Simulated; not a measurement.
# Magnetic state of CrPdO2 from several starts

A self-consistent run ends on one state, which hangs on the start. Several orders of CrPdO2 are therefore started and their energies compared.

Calculated with an electronic-structure code; PBE with U = 3.5 eV on Cr d; plane-wave spin-polarised DFT, collinear, default PAW files, self-consistent single point.

**Measured values to reproduce.**

“Magnetic structure of the conductive triangular-lattice antiferromagnet PdCrO2” (2014, arxiv:1403.2804) reports for PdCrO2, delafossite, by single-crystal neutron diffraction, magnetic refinement (NaCl-flux-grown single crystal, zero field, 2 K): moment (ordered moment per Cr, 120-degree structure models (3) and (4)) 2.2 μB [model-dependent refined moment; no uncertainty given; coplanar and non-coplanar models …].

## 1. Starting point

The structure is trigonal, space group R-3m (No. 166). Conventional cell: a = 2.944 Å, b = 2.944 Å, c = 18.058 Å, α = 90.00°, β = 90.00°, γ = 120.00°. Nearest to Cr lie 6 O at 1.97 Å. Nearest to Pd lie 2 O at 2.01 Å. O has 3 Cr at 1.97 Å and 1 Pd at 2.01 Å nearest. Farther neighbours and most contacts between anions are not listed.

## 2. Start 1: ferro +

The first start has every moment pointing the same way.

Input file input.yaml:

```yaml
crystal:
  lattice:
    - [1.4720562901, 0.8498920953, 6.0193976397]
    - [-1.4720562901, 0.8498920953, 6.0193976397]
    - [0.0, -1.6997841907, 6.0193976397]
  atoms:
    - { symbol: Cr, position: [0.5, 0.5, 0.5], spin: 3.0 }
    - { symbol: Pd, position: [0.0, 0.0, 0.0] }
    - { symbol: O, position: [0.88867409, 0.88867409, 0.88867409] }
    - { symbol: O, position: [0.11132591, 0.11132591, 0.11132591] }
magnetization:
  spin_polarized: true
kpoints:
  mp_grid: { grid: [10, 10, 10] }
hamiltonian:
  xc: pbe
  hubbard: { sites: [{ species: Cr, l: d, u_eff: 3.5 }] }
scf:
  occupations: { method: fermi_dirac, width: 0.02 }
checkpoint:
  write: ground.run
  compress: false
  write_wavefunctions: false
  write_every: 100000
```

Command:

```
> dft run input.yaml --threads 2 --pin off --max-ram 5120MiB --backend cpu --events-out ev --progress --plain --runs-dir out
```

Numbers of over 12 decimals in the logs are rounded to 6 here.

What it wrote:

```text
basis.fft_grid_basis auto: the FFT boxes are laid along the combinations [[1, 0, -1], [0, 1, -1], [0, 0, 1]] of the cell's own vectors, 2.944, 2.944 and 6.255 Å long. The dense box has 20×20×45 points. Along the cell's own vectors, as sized, it would have 45×45×45, 5.06 times as many. Of the 12 symmetry operations that the crystal satisfies within crystal.symmetry.tolerance (time reversal apart; of a slab, those that [...]
Cr: projections on atomic orbitals take those of the free atom [Ne] 3s2 3p6 3d5 4s1, of charge +0.00 (hamiltonian.pseudopotentials.projection_atoms); the dataset's partial waves leave at most 7.0e-7 of an orbital's norm unspanned inside its sphere
Pd: projections on atomic orbitals take those of the free atom [Ar 3d10] 4s2 4p6 4d10, of charge +0.00 (hamiltonian.pseudopotentials.projection_atoms); the dataset's partial waves leave at most 1.0e-5 of an orbital's norm unspanned inside its sphere
O: projections on atomic orbitals take those of the free atom [He] 2s2 2p4, of charge +0.00 (hamiltonian.pseudopotentials.projection_atoms); the dataset's partial waves leave at most 1.9e-8 of an orbital's norm unspanned inside its sphere
Engine: dft, aarch64-unknown-linux-gnu
Pseudopotentials: kind: paw
Pseudopotential: Cr, paw, valence charge 14, recommended cutoff 420 eV (normal), Cr.paw
Pseudopotential: Pd, paw, valence charge 18, recommended cutoff 420 eV (normal), Pd.paw
Pseudopotential: O, paw, valence charge 6, recommended cutoff 420 eV (normal), O.paw
Functional definition: PBE
  parameter kappa = 0.804
  parameter beta = 0.066725
  exchange = pbe_x(kappa = kappa, mu = beta*pi^2/3)
  correlation = pbe_c(beta = beta)
Crystal: 4 atoms, lattice volume = 45.185 Å³
Basis set: ecut = 420 eV, 885 PW (Γ), FFT grids on a1−a3, a2−a3, a3
Bands: 29, of which v1, the nominal top of the filled ones, is band 22 counted from 1 (21 counted from 0)
Symmetry: 12 space group operations
Space group: R-3m (ITA 166), of the structure as read, at distance tolerance 3.6e-5 Å
Magnetic group: BNS 166.97 (UNI 1327), of the structure as read, at distance tolerance 3.6e-5 Å
k-points: 116 of 1000
Non-local potential: Cr, projectors of the file, l = 0: 3, l = 1: 2, l = 2: 3, l = 3: 1
Non-local potential: Pd, projectors of the file, l = 0: 2, l = 1: 2, l = 2: 2, l = 3: 1
Non-local potential: O, projectors of the file, l = 0: 2, l = 1: 2, l = 2: 1
PAW form: soft (Blöchl's): semilocal exchange-correlation on the pseudo side does not see the compensation charge
PAW one-centre angular grid: Cr, 590 points (default); XC on 64 Gauss nodes
PAW one-centre angular grid: Pd, 590 points (default); XC on 64 Gauss nodes
PAW one-centre angular grid: O, 110 points (default); XC on 64 Gauss nodes
Initial density: superposition of atomic densities (chi_scale 0.1, normalization cell, long waves kept (reshape's long-wave potential 0.23 eV rms))
Starting moments: Σ|m| = 3 μB on 1 of 4 sites
Initial wavefunctions: pseudopotential atomic-orbital guess
Functional: x = pbe(κ = 0.804, μ = 0.219515), c = pbe(β = 0.066725)
SCF iter   1: F=—  HF=-11483.567639 eV  |F-HF|=—  |Δ(HF+E_count)|=         —  Δρ=8.33e-2 (↑8.33e-2 ↓6.53e-2)  dr2=1.35e1  dr2_m=3.65e-1  M=3.299 μB ∫|m|=3.813 μB  β_m=1.00  ethr=3.10e-3  ⟨swp⟩=5.3  Hψ=23843  notcnv=0
preconditioner: auto → Kerker (q_TF=auto, 2.716 Å⁻¹)  [metal: Δε(μ)=0.018 eV  Ē_g=10.661 eV  σ=0.020 eV  W_gap=0.22  n_scr=16 (ndim 8)  ℏωp=29.2 eV  f_vac=0.000  D(μ)=1.29/eV (n_scr^D=4)]
spin=Collinear: Kerker preconditioning applied to the charge; magnetization (m = ρ↑ − ρ↓) channel mixes plain (no charge-response kernel on spin).
SCF iter   2: F=—  HF=-11483.134385 eV  |F-HF|=—  |Δ(HF+E_count)|=   4.33e-1  Δρ=4.79e-2 (↑4.79e-2 ↓3.05e-2)  dr2=1.08e0  dr2_m=2.02e-1  M=2.843 μB ∫|m|=3.523 μB  β_m=0.30  ethr=3.10e-3  ⟨swp⟩=2.9  Hψ=14540  notcnv=0  defer=225
SCF iter   3: F=—  HF=-11483.425796 eV  |F-HF|=—  |Δ(HF+E_count)|=   2.91e-1  Δρ=3.19e-2 (↑3.19e-2 ↓2.04e-2)  dr2=4.10e-1  dr2_m=9.82e-2  M=2.841 μB ∫|m|=3.491 μB  β_m=0.30  ethr=2.46e-3  ⟨swp⟩=2.0  Hψ=9801  notcnv=0  defer=327
SCF iter   4: F=—  HF=-11483.595989 eV  |F-HF|=—  |Δ(HF+E_count)|=   1.70e-1  Δρ=1.29e-2 (↑1.29e-2 ↓1.15e-2)  dr2=4.67e-2  dr2_m=3.88e-2  M=2.838 μB ∫|m|=3.472 μB  β_m=1.00  ethr=9.32e-4  ⟨swp⟩=2.4  Hψ=11203  notcnv=0  defer=338
SCF iter   5: F=—  HF=-11483.724210 eV  |F-HF|=—  |Δ(HF+E_count)|=   1.28e-1  Δρ=7.57e-3 (↑7.57e-3 ↓2.93e-3)  dr2=3.61e-2  dr2_m=4.19e-3  M=2.824 μB ∫|m|=3.412 μB  β_m=0.30  ethr=1.06e-4  ⟨swp⟩=2.0  Hψ=14581  notcnv=0  defer=339
SCF iter   6: F=—  HF=-11483.779123 eV  |F-HF|=—  |Δ(HF+E_count)|=   5.49e-2  Δρ=4.90e-3 (↑4.90e-3 ↓2.58e-3)  dr2=1.06e-2  dr2_m=3.04e-3  M=2.827 μB ∫|m|=3.387 μB  β_m=0.30  ethr=8.20e-5  ⟨swp⟩=2.3  Hψ=9359  notcnv=0  defer=339
Mixer restart at iter 6: flushing history
spin-set hold released at iteration 6 (site moments contracting): the magnetisation degrees of freedom join the quasi-Newton model from the next iteration; the mixer history was flushed
SCF iter   7: F=—  HF=-11483.811747 eV  |F-HF|=—  |Δ(HF+E_count)|=   3.26e-2  Δρ=4.24e-3 (↑4.24e-3 ↓2.22e-3)  dr2=6.10e-3  dr2_m=3.00e-3  M=2.828 μB ∫|m|=3.363 μB  β_m=0.65  ethr=2.41e-5  ⟨swp⟩=2.0  Hψ=7489  notcnv=0  defer=339
SCF iter   8: F=—  HF=-11483.855968 eV  |F-HF|=—  |Δ(HF+E_count)|=   4.42e-2  Δρ=1.80e-3 (↑1.80e-3 ↓1.71e-3)  dr2=3.30e-4  dr2_m=1.18e-3  M=2.831 μB ∫|m|=3.270 μB  β_m=0.82  ethr=1.39e-5  ⟨swp⟩=2.1  Hψ=12843  notcnv=0  defer=340
SCF iter   9: F=—  HF=-11483.857026 eV  |F-HF|=—  |Δ(HF+E_count)|=   1.06e-3  Δρ=5.89e-4 (↑5.89e-4 ↓5.33e-4)  dr2=4.29e-4  dr2_m=2.37e-5  M=2.831 μB ∫|m|=3.244 μB  β_m=0.74  ethr=7.50e-7  ⟨swp⟩=2.0  Hψ=13112  notcnv=0  defer=342
SCF iter  10: F=—  HF=-11483.856957 eV  |F-HF|=—  |Δ(HF+E_count)|=   6.94e-5  Δρ=2.92e-4 (↑2.92e-4 ↓6.98e-5)  dr2=2.93e-5  dr2_m=1.02e-5  M=2.831 μB ∫|m|=3.242 μB  β_m=0.72  ethr=7.50e-7  ⟨swp⟩=2.0  Hψ=11602  notcnv=0  defer=342
SCF iter  11: F=—  HF=-11483.856957 eV  |F-HF|=—  |Δ(HF+E_count)|=   2.65e-7  Δρ=7.41e-5 (↑4.54e-5 ↓7.41e-5)  dr2=4.90e-6  dr2_m=7.13e-7  M=2.831 μB ∫|m|=3.240 μB  β_m=0.72  ethr=6.66e-8  ⟨swp⟩=2.0  Hψ=9966  notcnv=0  defer=342
SCF iter  12: F=—  HF=-11483.856956 eV  |F-HF|=—  |Δ(HF+E_count)|=   3.28e-7  Δρ=3.78e-5 (↑3.78e-5 ↓1.48e-5)  dr2=8.39e-7  dr2_m=1.43e-7  M=2.831 μB ∫|m|=3.240 μB  β_m=0.82  ethr=1.11e-8  ⟨swp⟩=2.0  Hψ=8502  notcnv=0  defer=342
SCF iter  13: F=—  HF=-11483.856957 eV  |F-HF|=—  |Δ(HF+E_count)|=   8.52e-8  Δρ=1.45e-5 (↑1.45e-5 ↓8.58e-6)  dr2=4.26e-7  dr2_m=1.07e-8  M=2.831 μB ∫|m|=3.239 μB  β_m=0.91  ethr=1.91e-9  ⟨swp⟩=1.5  Hψ=7461  notcnv=0  defer=342
SCF iter  14: F=-11483.856956 eV  HF=-11483.856956 eV  |F-HF|=3.96e-8  |Δ(HF+E_count)|=   6.42e-8  Δρ=3.64e-6 (↑3.64e-6 ↓2.99e-6)  dr2=4.98e-8  dr2_m=6.10e-10  M=2.831 μB ∫|m|=3.239 μB  ethr=2.27e-10  ⟨swp⟩=1.0  Hψ=15027  notcnv=0
SCF 1 converged in 14 iterations: F = -11483.856956 eV  dr2 = 4.98e-8
  greatest PAW one-centre occupation: 1.000 electrons in one spin orbital (limit 2), on the Cr atom at site 0 (counted from 0), in its partial waves of l = 0
SCF converged after 14 iterations
Magnetization: 2.8313 μB (23.4157 up, 20.5843 down)
Absolute magnetization: 3.2401 μB (∫|ρ↑−ρ↓|, with the PAW one-centre terms)
Spin contamination: 0.1827 ħ² per cell (⟨S²⟩ above its minimum at these occupations)
Per-site moments (μB) at R_I (Å): [(2.446456, 0.813365), (-0.085914, 0.829267), (-0.035316, 0.813365), (-0.035316, 0.813365)]
Free energy (F): -11483.856956 eV
Harris-Foulkes:  -11483.856956 eV  (|F-HF|=3.96e-8)
Internal energy: -11483.855095 eV  (E = F + TS)
E sigma→0 (E₀):  -11483.856026 eV
Entropy (-TS):   -0.001861 eV (-0.465 meV/atom)
Fermi energy:    13.629947 eV
--- Per-component energies (eV) ---
  E_band       = -433.561651
  E_kinetic    = 1204.349001
  E_local      = -4200.350538  (includes V_loc(G=0)·N_el)
  E_nonlocal   = 395.276826
  E_hartree    = 1693.144683
  E_xc         = -453.837410
  E_vxc        = -575.310680  (∫ρ·V_xc dr)
  E_hubbard    = 1.929048  (on-site DFT+U / exact-exchange correction)
  E_vhub       = -3.772037  (the Hubbard potential's part of the band-sum identity)
  E_paw        = -5262.543585  (= ΣΔE_a)
  E_vpaw       = -640.044889  (= ΣTr[D̂ρ^β])
  E_aug_tail   = 0.005655  (compensation charges beyond the density's cutoff)
  E_ewald      = -4861.828773
  E_smearing   = -0.001861  (= −TS)
  E_closure    = -0.000000  (closes the sum)
  Σ components = -11483.856956   (vs F -11483.856956, Δ=0.00e0)
Occupation matrices written to <dir>
```

The job ended after 12 s (2 threads of Arm Neoverse V2, shared host; peak memory 0.53 GiB).

Reading the cycles: dr2 is the Hartree energy of the density residual (eV), the measure of convergence; HF is the Harris–Foulkes estimate of the energy, which meets the free energy F at convergence.

Site moment by atom:

| atom | site moment (μB) |
| --- | --- |
| Cr1 | 2.45 |
| Pd2 | -0.09 |
| O3 | -0.04 |
| O4 | -0.04 |

The run ends ferromagnetic, with moments up to 2.45 μB.

## 3. Order 2, typed as antiferro q=(0,0,1/2) +−

Wavevectors q are in fractions of the reciprocal vectors of the first cell as typed.

Opposed moments come next; the k mesh has the same density, so that energies compare.

The shells start from the occupation matrices of the lowest run so far, in the hope that the orders share one orbital state.

The cell is doubled to 8 atoms to hold this order.

Input file input.yaml:

```yaml
crystal:
  lattice:
    - [1.4720562901, 0.8498920953, 6.0193976397]
    - [-1.4720562901, 0.8498920953, 6.0193976397]
    - [0.0, -3.3995683814, 12.0387952794]
  atoms:
    - { symbol: Cr, position: [0.5, 0.5, 0.25], spin: 3.0 }
    - { symbol: Cr, position: [0.5, 0.5, 0.75], spin: -3.0 }
    - { symbol: Pd, position: [0.0, 0.0, 0.0] }
    - { symbol: Pd, position: [0.0, 0.0, 0.5] }
    - { symbol: O, position: [0.88867409, 0.88867409, 0.444337045] }
    - { symbol: O, position: [0.88867409, 0.88867409, 0.944337045] }
    - { symbol: O, position: [0.11132591, 0.11132591, 0.055662955] }
    - { symbol: O, position: [0.11132591, 0.11132591, 0.555662955] }
magnetization:
  spin_polarized: true
kpoints:
  mp_grid: { grid: [10, 10, 5] }
hamiltonian:
  xc: pbe
  hubbard:
    occupation_matrices:
      a0_more:
        matrix:
          - [0.9804, 0.0, 0.0, 0.0, 0.0]
          - [0.0, 0.5705, 0.0, 0.0, -0.3039]
          - [0.0, 0.0, 0.5705, -0.3039, 0.0]
          - [0.0, 0.0, -0.3039, 0.7554, 0.0]
          - [0.0, -0.3039, 0.0, 0.0, 0.7554]
      a0_less:
        matrix:
          - [0.0775, 0.0, 0.0, 0.0, 0.0]
          - [0.0, 0.1803, 0.0, 0.0, 0.0744]
          - [0.0, 0.0, 0.1803, 0.0744, 0.0]
          - [0.0, 0.0, 0.0744, 0.145, 0.0]
          - [0.0, 0.0744, 0.0, 0.0, 0.145]
    sites:
      - { site: 0, l: d, u_eff: 3.5, starting_ns: [{ spin: up, occupation_matrix: a0_more }, { spin: down, occupation_matrix: a0_less }] }
      - { site: 1, l: d, u_eff: 3.5, starting_ns: [{ spin: up, occupation_matrix: a0_less }, { spin: down, occupation_matrix: a0_more }] }
scf:
  occupations: { method: fermi_dirac, width: 0.02 }
  lower_state_search: "off"
checkpoint:
  write: ground.run
  compress: false
  write_wavefunctions: false
  write_every: 100000
output:
  write_density: true
  write_potential: true
  elf: true
  volumetric_format: npy
```

What it wrote:

```text
[...]
Crystal: 8 atoms, lattice volume = 90.370 Å³
Basis set: ecut = 420 eV, 1759 PW (Γ), FFT grids on a1−a2, a2, −a1−a2+a3
Bands: 57, of which v1, the nominal top of the filled ones, is band 44 counted from 1 (43 counted from 0)
Symmetry: 4 space group operations
[...]
k-points: 141 of 500
[...]
Starting moments: Σ|m| = 6 μB on 2 of 8 sites
Starting magnetic order: antiferromagnet; a translation exchanges its spin sublattices: spin-degenerate at every k-point
[...]
SCF iter   1: F=—  HF=-22968.107267 eV  |F-HF|=—  |Δ(HF+E_count)|=         —  Δρ=6.20e-2 (↑6.20e-2 ↓6.20e-2)  dr2=1.08e1  dr2_m=5.40e-1  M=0.000 μB ∫|m|=6.326 μB  β_m=1.00  ethr=3.10e-3  ⟨swp⟩=5.4  Hψ=24831  notcnv=0  defer=245
[...]
SCF iter  16: F=-22967.714600 eV  HF=-22967.714600 eV  |F-HF|=4.51e-10  |Δ(HF+E_count)|=   2.51e-9  Δρ=6.84e-7 (↑6.84e-7 ↓6.84e-7)  dr2=1.51e-9  dr2_m=6.36e-11  M=0.000 μB ∫|m|=6.189 μB  ethr=4.00e-11  ⟨swp⟩=1.0  Hψ=20401  notcnv=0
SCF 1 converged in 16 iterations: F = -22967.714600 eV  dr2 = 1.51e-9
[...]
SCF converged after 16 iterations
an eigenvalue changed by more than its tolerance at an iteration that met the thresholds in force, so the SCF went on 1 time: the last check found none over its tolerance
Magnetization: 0.0000 μB (44.0000 up, 44.0000 down)
Absolute magnetization: 6.2036 μB (∫|ρ↑−ρ↓|, with the PAW one-centre terms)
[...]
Per-site moments (μB) at R_I (Å): [(2.412459, 0.813365), (-2.412459, 0.813365), (4.2221346406844675e-17, 0.829267), (-4.070446290704201e-17, 0.829267), (-0.011431, 0.813365), (0.011431, 0.813365), (-0.011431, 0.813365), (0.011431, 0.813365)]
Free energy (F): -22967.714600 eV
[...]
Internal energy: -22967.708712 eV  (E = F + TS)
E sigma→0 (E₀):  -22967.711656 eV
Entropy (-TS):   -0.005888 eV (-0.736 meV/atom)
Fermi energy:    13.621932 eV
[...]
--- Specified on-site occupations, and those of the state reported ---
  electrons in the specified blocks: 8.7206 specified, 8.7152 found
  site 1 (l=d) ↓: largest change of an orbital's occupation 0.0175; electrons 3.6322 specified, 3.6115 found; spectral distance 0.0137
  site 0 (l=d) ↑: largest change of an orbital's occupation 0.0175; electrons 3.6322 specified, 3.6115 found; spectral distance 0.0137
[...]
--- Band table (eV; the first three rows and the last of 282) ---
  k-point 0 ↑: bands = [... 40 lower, 12.3900, 12.4140, 12.5450, 13.2372, 14.4706, 15.9233, 16.4351, 16.5392, ... 9 higher]
  k-point 1 ↑: bands = [... 40 lower, 12.2973, 12.4467, 12.5792, 13.0303, 13.6770, 16.1341, 16.4619, 16.5374, ... 9 higher]
  k-point 2 ↑: bands = [... 40 lower, 12.2177, 12.4509, 12.4774, 12.5306, 12.6837, 16.1947, 16.4611, 16.5301, ... 9 higher]
  k-point 140 ↓: bands = [... 40 lower, 12.4624, 12.5010, 12.5754, 12.7923, 12.7994, 15.5261, 16.2168, 16.7427, ... 9 higher]
Occupation matrices written to <dir>
```

It took 47 s on 2 threads; peak memory 1.2 GiB; 88 s of CPU time.

Site moment by atom:

| atom | site moment (μB) |
| --- | --- |
| Cr1 | 2.41 |
| Cr2 | -2.41 |
| Pd3 | 0.00 |
| Pd4 | 0.00 |
| O5 | -0.01 |
| O6 | 0.01 |
| O7 | -0.01 |
| O8 | 0.01 |

The run ends antiferromagnetic, with moments up to 2.41 μB, 0.0859 meV an atom below the first run in free energy.

## 4. Order 3, typed as antiferro q=(0,1/2,1/2) +−

The density is converged from the given moments; the state reached depends on that start.

The shells start from the occupation matrices of the lowest run so far, in the hope that the orders share one orbital state.

This order needs a doubled cell of 8 atoms.

This run holds the same structure in another cell (b 6.255 → 12.510 Å, c 12.510 → 12.158 Å, α 27.2 → 13.6°, β 27.2 → 23.8°).

Input file input.yaml:

```yaml
crystal:
  lattice:
    - [1.4720562901, 0.8498920953, 6.0193976397]
    - [-2.9441125802, 1.6997841906, 12.0387952794]
    - [-1.4720562901, -0.8498920954, 12.0387952794]
  atoms:
    - { symbol: Cr, position: [0.5, 0.0, 0.5], spin: 3.0 }
    - { symbol: Cr, position: [0.5, 0.5, 0.5], spin: -3.0 }
    - { symbol: Pd, position: [0.0, 0.0, 0.0] }
    - { symbol: Pd, position: [0.0, 0.5, 0.0] }
    - { symbol: O, position: [0.88867409, 0.0, 0.88867409] }
    - { symbol: O, position: [0.88867409, 0.5, 0.88867409] }
    - { symbol: O, position: [0.11132591, 0.0, 0.11132591] }
    - { symbol: O, position: [0.11132591, 0.5, 0.11132591] }
magnetization:
  spin_polarized: true
kpoints:
  mp_grid: { grid: [10, 5, 10] }
hamiltonian:
  xc: pbe
  hubbard:
    occupation_matrices:
      a0_more:
        matrix:
          - [0.9784, 0.0, -0.0038, -0.0039, 0.0]
          - [0.0, 0.5685, 0.0, 0.0, -0.3105]
          - [-0.0038, 0.0, 0.5715, -0.3043, 0.0]
          - [-0.0039, 0.0, -0.3043, 0.7524, 0.0]
          - [0.0, -0.3105, 0.0, 0.0, 0.7406]
      a0_less:
        matrix:
          - [0.081, 0.0, 0.0003, -0.0022, 0.0]
          - [0.0, 0.19, 0.0, 0.0, 0.0793]
          - [0.0003, 0.0, 0.1848, 0.0762, 0.0]
          - [-0.0022, 0.0, 0.0762, 0.1449, 0.0]
          - [0.0, 0.0793, 0.0, 0.0, 0.1455]
    sites:
      - { site: 0, l: d, u_eff: 3.5, starting_ns: [{ spin: up, occupation_matrix: a0_more }, { spin: down, occupation_matrix: a0_less }] }
      - { site: 1, l: d, u_eff: 3.5, starting_ns: [{ spin: up, occupation_matrix: a0_less }, { spin: down, occupation_matrix: a0_more }] }
scf:
  occupations: { method: fermi_dirac, width: 0.02 }
  lower_state_search: "off"
checkpoint:
  write: ground.run
  compress: false
  write_wavefunctions: false
  write_every: 100000
```

What it wrote:

```text
[...]
Free energy (F): -22967.710977 eV
[...]
Internal energy: -22967.705144 eV  (E = F + TS)
E sigma→0 (E₀):  -22967.708061 eV
Entropy (-TS):   -0.005833 eV (-0.729 meV/atom)
Fermi energy:    13.619233 eV
[...]
--- Specified on-site occupations, and those of the state reported ---
  electrons in the specified blocks: 8.7152 specified, 8.7147 found
[...]
Occupation matrices written to <dir>
[key lines of the parts left out:]
SCF converged after 16 iterations
Magnetization: 0.0000 μB (44.0000 up, 44.0000 down)
```

Wall time 64 s (2 threads); peak memory 1.9 GiB; 2.1 min of CPU time.

Site moment by atom:

```
atom  site moment (μB)
 Cr1              2.42
 Cr2             -2.42
 Pd3             -0.01
 Pd4              0.01
  O5              0.01
  O6             -0.01
  O7              0.01
  O8             -0.01
```

The run ends antiferromagnetic, with moments up to 2.42 μB, 0.367 meV an atom above the first run in free energy.

[end of part 1 of 2]

[Logs and program files are shortened in this print: banners, set-up blocks, solver, clock and traceback lines can be left out without a mark of their own.]

[Logs are printed without paths, hosts, clocks, repeated set-up lines and the standing remarks that a program may print on its own settings, such as how far it seeks lower states.]

[Hosts, paths, dates, database ids (printed as entryN), source tags and the programs' standing remarks are cut or masked in the printed files.]

[Where a cell is said to come from a database of computed structures, the database is the Materials Project.]
